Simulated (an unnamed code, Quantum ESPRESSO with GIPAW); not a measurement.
# 31P and 27Al NMR of AlPO4 (Berlinite), calculated

Aim: the magnetic shielding tensor of every site in AlPO4 (Berlinite) and the field gradients at its nuclei.

**The experiment to be reproduced.** 31P isotropic shift -24 ppm, in “Formation of Geopolymers Using Sodium Silicate Solution and Aluminum Orthophosphate” (2020; PMC7560488). Shifts are on the scales named with the reference lines below. The 27Al shift is 45 ppm against aqueous Al3+, in “On the use of atomistic simulations to aid bulk metallic glasses structural elucidation with solid-state NMR” (2017; PMC5571217), quoting earlier work.

Program: Quantum ESPRESSO with GIPAW 8.0dev (patched build). Level of theory: DFT, PBEsol, plane-wave PAW (pslibrary 1.0.0 recipes), scalar-relativistic, GIPAW; a patched development version of the program. Results are calculated unless marked as measured.

**1. The structure**

The structure is trigonal, space group P3_221 (No. 154). Conventional cell: a = 4.944 Å, b = 4.944 Å, c = 10.950 Å, α = 90.00°, β = 90.00°, γ = 120.00°. Nearest to P lie 4 O at 1.54 Å. Nearest to Al lie 4 O at 1.74 to 1.75 Å. Nearest to O lie 1 P at 1.54 Å and 1 Al at 1.75 Å. Nearest to O lie 1 P at 1.54 Å and 1 Al at 1.74 Å. Farther neighbours and most contacts between anions are not listed.

The cell is an entry of the Crystallography Open Database.

This structure had its atoms relaxed beforehand (DFT, PBEsol, plane-wave PAW (pslibrary 1.0.0 recipes), Quantum ESPRESSO with GIPAW), starting from the database entry, since shieldings follow bond lengths closely.

**2. Ground state**

GIPAW is a response on top of the ground state, so the wavefunctions come first. Their errors pass straight into the induced current, hence the tight threshold. No empty states are asked for: the response is solved without them. The mesh has a spacing of 0.37 Å⁻¹ at most. The PAW files were made with ld1.x from the pslibrary 1.0.0 recipes, with GIPAW reconstruction switched on.

File scf.in:

```
&control
  calculation = 'scf'
  prefix = 'x'
  outdir = './tmp/'
  pseudo_dir = './'
/
&system
  ibrav = 0
  nat = 18
  ntyp = 3
  ecutwfc = 55
  ecutrho = 330
  nbnd = 48
/
&electrons
  conv_thr = 1.0d-10
  mixing_beta = 0.7
  electron_maxstep = 100
/
ATOMIC_SPECIES
  P 30.974 P.pbesol-n-kjpaw_psl.1.0.0-gipaw.UPF
  Al 26.982 Al.pbesol-n-kjpaw_psl.1.0.0-gipaw.UPF
  O 15.999 O.pbesol-n-kjpaw_psl.1.0.0-gipaw.UPF
CELL_PARAMETERS angstrom
  4.94380000 0.00000000 0.00000000
  -2.47190000 4.28145639 0.00000000
  0.00000000 0.00000000 10.94980000
ATOMIC_POSITIONS crystal
  P 0.53650108 0.53650108 -0.00000000
  P -0.00000000 0.46349892 0.33333333
  P 0.46349892 0.00000000 0.66666667
  Al 0.53705298 0.53705298 0.50000000
  Al -0.00000000 0.46294702 0.83333333
  Al 0.46294702 0.00000000 0.16666667
  O 0.14900645 0.73620593 0.71445022
  O 0.85099355 0.58719948 0.95221644
  O 0.58719948 0.85099355 0.04778356
  O 0.73620593 0.14900645 0.28554978
  O 0.26379407 0.41280052 0.38111689
  O 0.41280052 0.26379407 0.61888311
  O 0.11593533 0.70257358 0.22837102
  O 0.88406467 0.58663826 0.43829564
  O 0.58663826 0.88406467 0.56170436
  O 0.70257358 0.11593533 0.77162898
  O 0.29742642 0.41336174 0.89503769
  O 0.41336174 0.29742642 0.10496231
K_POINTS automatic
  4 4 2 0 0 0
```

On the command line:

```console
$ mpirun -np 4 pw.x -nk 4 -in scf.in > scf.out
```

Output:

```text
using ibrav=0 with symmetry is DISCOURAGED, use correct ibrav instead

     bravais-lattice index     =            0
     lattice parameter (alat)  =       9.3424  a.u.
     unit-cell volume          =    1564.0665 (a.u.)^3
     number of atoms/cell      =           18
     number of atomic types    =            3
     number of electrons       =        96.00
     number of Kohn-Sham states=           48
     kinetic-energy cutoff     =      55.0000  Ry
     charge density cutoff     =     330.0000  Ry
     scf convergence threshold =      1.0E-10
     mixing beta               =       0.7000
     number of iterations used =            8  plain     mixing
     Exchange-correlation= SLA-PW-PSX-PSC
                           (   1   4  10   8   0   0   0)
[...]
P                 5.00    30.97400     P ( 1.00)
     Al                3.00    26.98200     Al( 1.00)
     O                 6.00    15.99900     O ( 1.00)

      6 Sym. Ops. (no inversion) found ( 4 have fractional translation)
[...]
number of k points=     8
[...]
Dense  grid:   158291 G-vectors     FFT dimensions: (  60,  60, 120)

     Smooth grid:    86005 G-vectors     FFT dimensions: (  45,  45, 108)

     Check: negative core charge=   -0.000003

     Initial potential from superposition of free atoms

     starting charge      95.9930, renormalised to      96.0000
     Starting wfcs are   72 randomized atomic wfcs

     Self-consistent Calculation

     iteration #  1     ecut=    55.00 Ry     beta= 0.70
     Davidson diagonalization with overlap
     ethr =  1.00E-02,  avg # of iterations =  2.0

     total energy              =    -770.11875324 Ry
     estimated scf accuracy    <       5.73055093 Ry

     iteration #  2     ecut=    55.00 Ry     beta= 0.70
     Davidson diagonalization with overlap
     ethr =  5.97E-03,  avg # of iterations =  7.5

     total energy              =    -773.79627788 Ry
     estimated scf accuracy    <       2.26792670 Ry

     iteration #  3     ecut=    55.00 Ry     beta= 0.70
     Davidson diagonalization with overlap
     ethr =  2.36E-03,  avg # of iterations =  2.5

     total energy              =    -773.77996930 Ry
     estimated scf accuracy    <       0.63659750 Ry

[...]
total energy              =    -774.30402300 Ry
[...]
iteration # 35     ecut=    55.00 Ry     beta= 0.70
     Davidson diagonalization with overlap
     ethr =  1.42E-13,  avg # of iterations =  1.0

     total energy              =    -774.30402300 Ry
     estimated scf accuracy    <          1.4E-10 Ry

     iteration # 36     ecut=    55.00 Ry     beta= 0.70
     Davidson diagonalization with overlap
     ethr =  1.42E-13,  avg # of iterations =  2.0

     End of self-consistent calculation
     [one-electron energies left out]

!    total energy              =    -774.30402300 Ry
     total all-electron energy =     -5305.286848 Ry
     estimated scf accuracy    <          7.9E-11 Ry

     The total energy is the sum of the following terms:
     one-electron contribution =    -217.42974901 Ry
     hartree contribution      =     161.77328657 Ry
     xc contribution           =    -111.30653469 Ry
     ewald contribution        =    -273.74861302 Ry
     one-center paw contrib.   =    -333.59241286 Ry

     convergence has been achieved in  36 iterations
[...]
JOB DONE.
```

It took 3.9 min on 4 MPI ranks of Arm Neoverse V1, shared host; peak memory 1.4 GiB; 16 min of CPU time.

It converged in 36 cycles to an estimated accuracy of 8e-11 Ry, on 8 irreducible k-points.

**3. Shieldings**

The job finds the current that a weak uniform field induces (applied as a long wave, q_gipaw) and the field that this current makes at each nucleus. On atoms with p or d valence electrons much of the paramagnetic part arises close to the nucleus, where the PAW partial waves rebuild the true states. pawproj makes the reconstruction use the PAW data sets' own projectors.

File nmr.in:

```
&inputgipaw
  job = 'nmr'
  prefix = 'x'
  tmp_dir = './tmp/'
  restart_mode = 'from_scratch'
  verbosity = 'low'
  q_gipaw = 0.01
  spline_ps = .true.
  conv_threshold = 1.0d-11
  use_nmr_macroscopic_shape = .false.
  pawproj(1) = .true.
  pawproj(2) = .true.
  pawproj(3) = .true.
/
```

On the command line:

```console
$ mpirun -np 4 gipaw.x -in nmr.in > nmr.out
```

Output:

```text
[banner, memory and clock lines left out]
[a note of our patched build left out]

     Parallelizing q-star over 1 images

     IMPORTANT: XC functional enforced from input :
     Exchange-correlation= PBESOL
                           (   1   4  10   8   0   0   0)
     Any further DFT definition will be discarded
     Please, verify this is what you really want

     Check: negative core charge=   -0.000003
[...]
WARNING: some symmetry operations do not permute x, y and z, so the susceptibility and the shape term are
     wrong: all shieldings move alike (in wurtzite BN nosym gave 13 and 6 ppm more at 3 and 6 points an axis).
     Run pw.x with nosym, and raise the mesh until the susceptibility stays

     alpha_pv=     40.4280 eV

     spline_ps is .false., expect some extrapolation errors

     q-space interpolation up to    66.00 Rydberg

     GIPAW job: nmr
     NMR macroscopic correction: no
[...]
Computing the magnetic susceptibility     isolve=0    ethr=  0.1000E-10
     Starting from scratch
     k-point #    1 of     8      pool #  1    cpu time:       2.2
[...]
End of magnetic susceptibility calculation

     f-sum rule (1st term):
           -90.8276          0.0000          0.0000
            -0.0000        -90.8276          0.0000
             0.0000          0.0000        -90.8310

     f-sum rule (2nd term):
            -2.1964         -0.0000          0.0000
            -0.0000         -2.1964          0.0000
             0.0000          0.0000         -2.1922

     f-sum rule (should be   -93.0183):
           -93.0240         -0.0000          0.0000
            -0.0000        -93.0240          0.0000
             0.0000          0.0000        -93.0233

[... susceptibilities left out ...]
     Contributions to the NMR chemical shifts: -------------------------------

     Macroscopic shape contribution in ppm:                    0.00
             0.0000          0.0000          0.0000
             0.0000          0.0000          0.0000
             0.0000          0.0000          0.0000

     Core contribution in ppm:

     Atom  1  P   pos: (  0.268251  0.464624  0.000000)  core sigma:         907.87
     Atom  2  P   pos: ( -0.231749  0.401402  0.738285)  core sigma:         907.87
     Atom  3  P   pos: (  0.463499  0.000000  1.476570)  core sigma:         907.87
     Atom  4  Al  pos: (  0.268526  0.465102  1.107427)  core sigma:         765.91
     Atom  5  Al  pos: ( -0.231474  0.400924  1.845712)  core sigma:         765.91
     Atom  6  Al  pos: (  0.462947  0.000000  0.369143)  core sigma:         765.91
     Atom  7  O   pos: ( -0.219097  0.637573  1.582404)  core sigma:         270.50
     Atom  8  O   pos: (  0.557394  0.508530  2.109021)  core sigma:         270.50
     Atom  9  O   pos: (  0.161703  0.736982  0.105834)  core sigma:         270.50
     Atom 10  O   pos: (  0.661703  0.129043  0.632451)  core sigma:         270.50
     Atom 11  O   pos: (  0.057394  0.357496  0.844119)  core sigma:         270.50
     Atom 12  O   pos: (  0.280903  0.228452  1.370736)  core sigma:         270.50
     Atom 13  O   pos: ( -0.235351  0.608447  0.505809)  core sigma:         270.50
     Atom 14  O   pos: (  0.590746  0.508044  0.970761)  core sigma:         270.50
     Atom 15  O   pos: (  0.144606  0.765622  1.244094)  core sigma:         270.50
     Atom 16  O   pos: (  0.644606  0.100403  1.709046)  core sigma:         270.50
     Atom 17  O   pos: (  0.090746  0.357982  1.982379)  core sigma:         270.50
     Atom 18  O   pos: (  0.264649  0.257579  0.232476)  core sigma:         270.50

     Bare contribution in ppm:

     Atom  1  P   pos: (  0.268251  0.464624  0.000000)  bare sigma:         -40.33
[...]
Atom  2  P   pos: ( -0.231749  0.401402  0.738285)  bare sigma:         -40.33
[...]
Atom  3  P   pos: (  0.463499  0.000000  1.476570)  bare sigma:         -40.33
[...]
Atom  4  Al  pos: (  0.268526  0.465102  1.107427)  bare sigma:         -17.77
[...]
Atom  5  Al  pos: ( -0.231474  0.400924  1.845712)  bare sigma:         -17.77
[...]
Atom  6  Al  pos: (  0.462947  0.000000  0.369143)  bare sigma:         -17.77
[...]
Atom  7  O   pos: ( -0.219097  0.637573  1.582404)  bare sigma:          50.85
[...]
Atom  8  O   pos: (  0.557394  0.508530  2.109021)  bare sigma:          50.85
[...]
Atom  9  O   pos: (  0.161703  0.736982  0.105834)  bare sigma:          50.85
[...]
Atom 10  O   pos: (  0.661703  0.129043  0.632451)  bare sigma:          50.85
[...]
Atom 11  O   pos: (  0.057394  0.357496  0.844119)  bare sigma:          50.85
[...]
Atom 12  O   pos: (  0.280903  0.228452  1.370736)  bare sigma:          50.85
[...]
Atom 13  O   pos: ( -0.235351  0.608447  0.505809)  bare sigma:          50.34
[...]
Atom 14  O   pos: (  0.590746  0.508044  0.970761)  bare sigma:          50.34
[...]
Atom 15  O   pos: (  0.144606  0.765622  1.244094)  bare sigma:          50.34
[...]
Atom  7  O   pos: ( -0.219097  0.637573  1.582404)  para_oo sigma:          -3.24
[...]
Atom  8  O   pos: (  0.557394  0.508530  2.109021)  para_oo sigma:          -3.24
[...]
Atom  9  O   pos: (  0.161703  0.736982  0.105834)  para_oo sigma:          -3.24
[...]
Atom 10  O   pos: (  0.661703  0.129043  0.632451)  para_oo sigma:          -3.24
[...]
Atom 11  O   pos: (  0.057394  0.357496  0.844119)  para_oo sigma:          -3.24
[...]
Atom 12  O   pos: (  0.280903  0.228452  1.370736)  para_oo sigma:          -3.24
[...]
Atom 13  O   pos: ( -0.235351  0.608447  0.505809)  para_oo sigma:          -3.20
[...]
Atom 14  O   pos: (  0.590746  0.508044  0.970761)  para_oo sigma:          -3.20
[...]
Atom 15  O   pos: (  0.144606  0.765622  1.244094)  para_oo sigma:          -3.20
[...]
Atom 16  O   pos: (  0.644606  0.100403  1.709046)  para_oo sigma:          -3.20
[...]
Atom 17  O   pos: (  0.090746  0.357982  1.982379)  para_oo sigma:          -3.20
[...]
Atom 18  O   pos: (  0.264649  0.257579  0.232476)  para_oo sigma:          -3.20
[...]
Paramagnetic US L_R Q_R contribution in ppm:

     Atom  1  P   pos: (  0.268251  0.464624  0.000000)  para_lq sigma:          24.04
[...]
Atom  2  P   pos: ( -0.231749  0.401402  0.738285)  para_lq sigma:          24.04
[...]
Atom  3  P   pos: (  0.463499  0.000000  1.476570)  para_lq sigma:          24.04
[...]
Atom  4  Al  pos: (  0.268526  0.465102  1.107427)  para_lq sigma:          -1.36
[...]
Atom  5  Al  pos: ( -0.231474  0.400924  1.845712)  para_lq sigma:          -1.36
[...]
Atom  6  Al  pos: (  0.462947  0.000000  0.369143)  para_lq sigma:          -1.36
[...]
Atom  7  O   pos: ( -0.219097  0.637573  1.582404)  para_lq sigma:        -203.91
[...]
Atom  8  O   pos: (  0.557394  0.508530  2.109021)  para_lq sigma:        -203.91
[...]
Atom  9  O   pos: (  0.161703  0.736982  0.105834)  para_lq sigma:        -203.91
[...]
Atom 10  O   pos: (  0.661703  0.129043  0.632451)  para_lq sigma:        -203.91
[...]
Atom 11  O   pos: (  0.057394  0.357496  0.844119)  para_lq sigma:        -203.91
[...]
Atom 12  O   pos: (  0.280903  0.228452  1.370736)  para_lq sigma:        -203.91
[...]
Atom 13  O   pos: ( -0.235351  0.608447  0.505809)  para_lq sigma:        -204.06
[...]
Atom 14  O   pos: (  0.590746  0.508044  0.970761)  para_lq sigma:        -204.06
[...]
Atom 15  O   pos: (  0.144606  0.765622  1.244094)  para_lq sigma:        -204.06
[...]
Atom 16  O   pos: (  0.644606  0.100403  1.709046)  para_lq sigma:        -204.06
[...]
Atom 17  O   pos: (  0.090746  0.357982  1.982379)  para_lq sigma:        -204.06
[...]
Atom 18  O   pos: (  0.264649  0.257579  0.232476)  para_lq sigma:        -204.06
[...]
Total NMR chemical shifts in ppm: ---------------------------------------
     (adopting the Simpson convention for anisotropy and asymmetry)-----------

     Atom  1  P   pos: (  0.268251  0.464624  0.000000)  Total sigma:         297.26
           298.4046          1.8383         13.2973
             1.8383        300.5272         -7.6772
           -14.5002          8.3717        292.8368

     P       1    anisotropy:     -6.79    eta:    0.9153
[...]
Atom  2  P   pos: ( -0.231749  0.401402  0.738285)  Total sigma:         297.26
[... its tensor is left out ...]
     Atom  3  P   pos: (  0.463499  0.000000  1.476570)  Total sigma:         297.26
[... its tensor is left out ...]
     Atom  4  Al  pos: (  0.268526  0.465102  1.107427)  Total sigma:         507.34
           509.5451         -3.4512          4.6921
            -3.4512        505.5600         -2.7090
           -10.1246          5.8454        506.9155

     Al      4    anisotropy:      8.67    eta:    0.3049
[...]
Atom  5  Al  pos: ( -0.231474  0.400924  1.845712)  Total sigma:         507.34
[... its tensor is left out ...]
     Atom  6  Al  pos: (  0.462947  0.000000  0.369143)  Total sigma:         507.34
[... its tensor is left out ...]
     Atom  7  O   pos: ( -0.219097  0.637573  1.582404)  Total sigma:         178.67
           173.2238         34.8683        -18.7402
            37.2187        196.8009        -25.2935
           -17.6084        -25.7875        165.9716

     O       7    anisotropy:     87.21    eta:    0.0866
[...]
Atom  8  O   pos: (  0.557394  0.508530  2.109021)  Total sigma:         178.67
[... its tensor is left out ...]
     Atom  9  O   pos: (  0.161703  0.736982  0.105834)  Total sigma:         178.67
[... its tensor is left out ...]
     Atom 10  O   pos: (  0.661703  0.129043  0.632451)  Total sigma:         178.67
[... its tensor is left out ...]
     Atom 11  O   pos: (  0.057394  0.357496  0.844119)  Total sigma:         178.67
[... its tensor is left out ...]
     Atom 12  O   pos: (  0.280903  0.228452  1.370736)  Total sigma:         178.67
[... its tensor is left out ...]
     Atom 13  O   pos: ( -0.235351  0.608447  0.505809)  Total sigma:         176.98
           150.6113          7.6191         -5.2988
             8.2205        187.7554        -40.8975
            -3.6758        -42.0147        192.5607

     O      13    anisotropy:     83.45    eta:    0.0977
[...]
Atom 14  O   pos: (  0.590746  0.508044  0.970761)  Total sigma:         176.98
[... its tensor is left out ...]
     Atom 15  O   pos: (  0.144606  0.765622  1.244094)  Total sigma:         176.98
[... its tensor is left out ...]
     Atom 16  O   pos: (  0.644606  0.100403  1.709046)  Total sigma:         176.98
[... its tensor is left out ...]
     Atom 17  O   pos: (  0.090746  0.357982  1.982379)  Total sigma:         176.98
[... its tensor is left out ...]
     Atom 18  O   pos: (  0.264649  0.257579  0.232476)  Total sigma:         176.98
[... its tensor is left out ...]
```

Elapsed: 20 min, on 4 MPI ranks; peak memory 0.86 GiB; 79 min of CPU time.

The f-sum rule is met to 0.0057 of 93.0 (0.006 %). Converged shieldings require that this miss be small, but a small miss does not prove them. gipaw.x warns that with these symmetry operations the susceptibility and the shape term are unreliable; the other terms are not touched.

From the symmetric part of each tensor, with principal values σ11 ≤ σ22 ≤ σ33: σ_iso is their mean, the span is σ33 − σ11 and the skew 3(σ_iso − σ22)/span. (gipaw.x prints an anisotropy in another convention.)

```csv
site,atom no.,atoms in cell,σ_iso (ppm),span (ppm),skew
P,1,3,297.3,8.9,-0.06
Al,4,3,507.3,9.6,0.63
O(1),7,6,178.7,89.7,0.89
O(2),13,6,177.0,86.2,0.87
```

The macroscopic shape term is switched off. For a spherical sample the valence susceptibility of this run would add about 7 ppm to every site, a rough estimate, since the susceptibility converges slowly and lacks part of the PAW terms, above all in hexagonal and trigonal cells. Differences within the crystal don't depend on it, but shieldings of different compounds can't be compared to better than a few ppm without it.

In this run the largest span is that of O(1) (site symmetry 1), with principal values 147.1, 152.1 and 236.8 ppm.

[end of part 1 of 2]

[Banner, clock, file and message-heading lines were taken out of the pw.x and gipaw.x logs.]

[Logs are printed without paths, hosts, clocks, repeated set-up lines and the standing remarks that a program may print on its own settings, such as how far it seeks lower states.]

[Hosts, paths, dates, database ids (printed as entryN), source tags and the programs' standing remarks are cut or masked in the printed files.]

[Where no reference line passes its bar on scatter, no shift is given, so a measured shift of this compound may stand uncompared.]
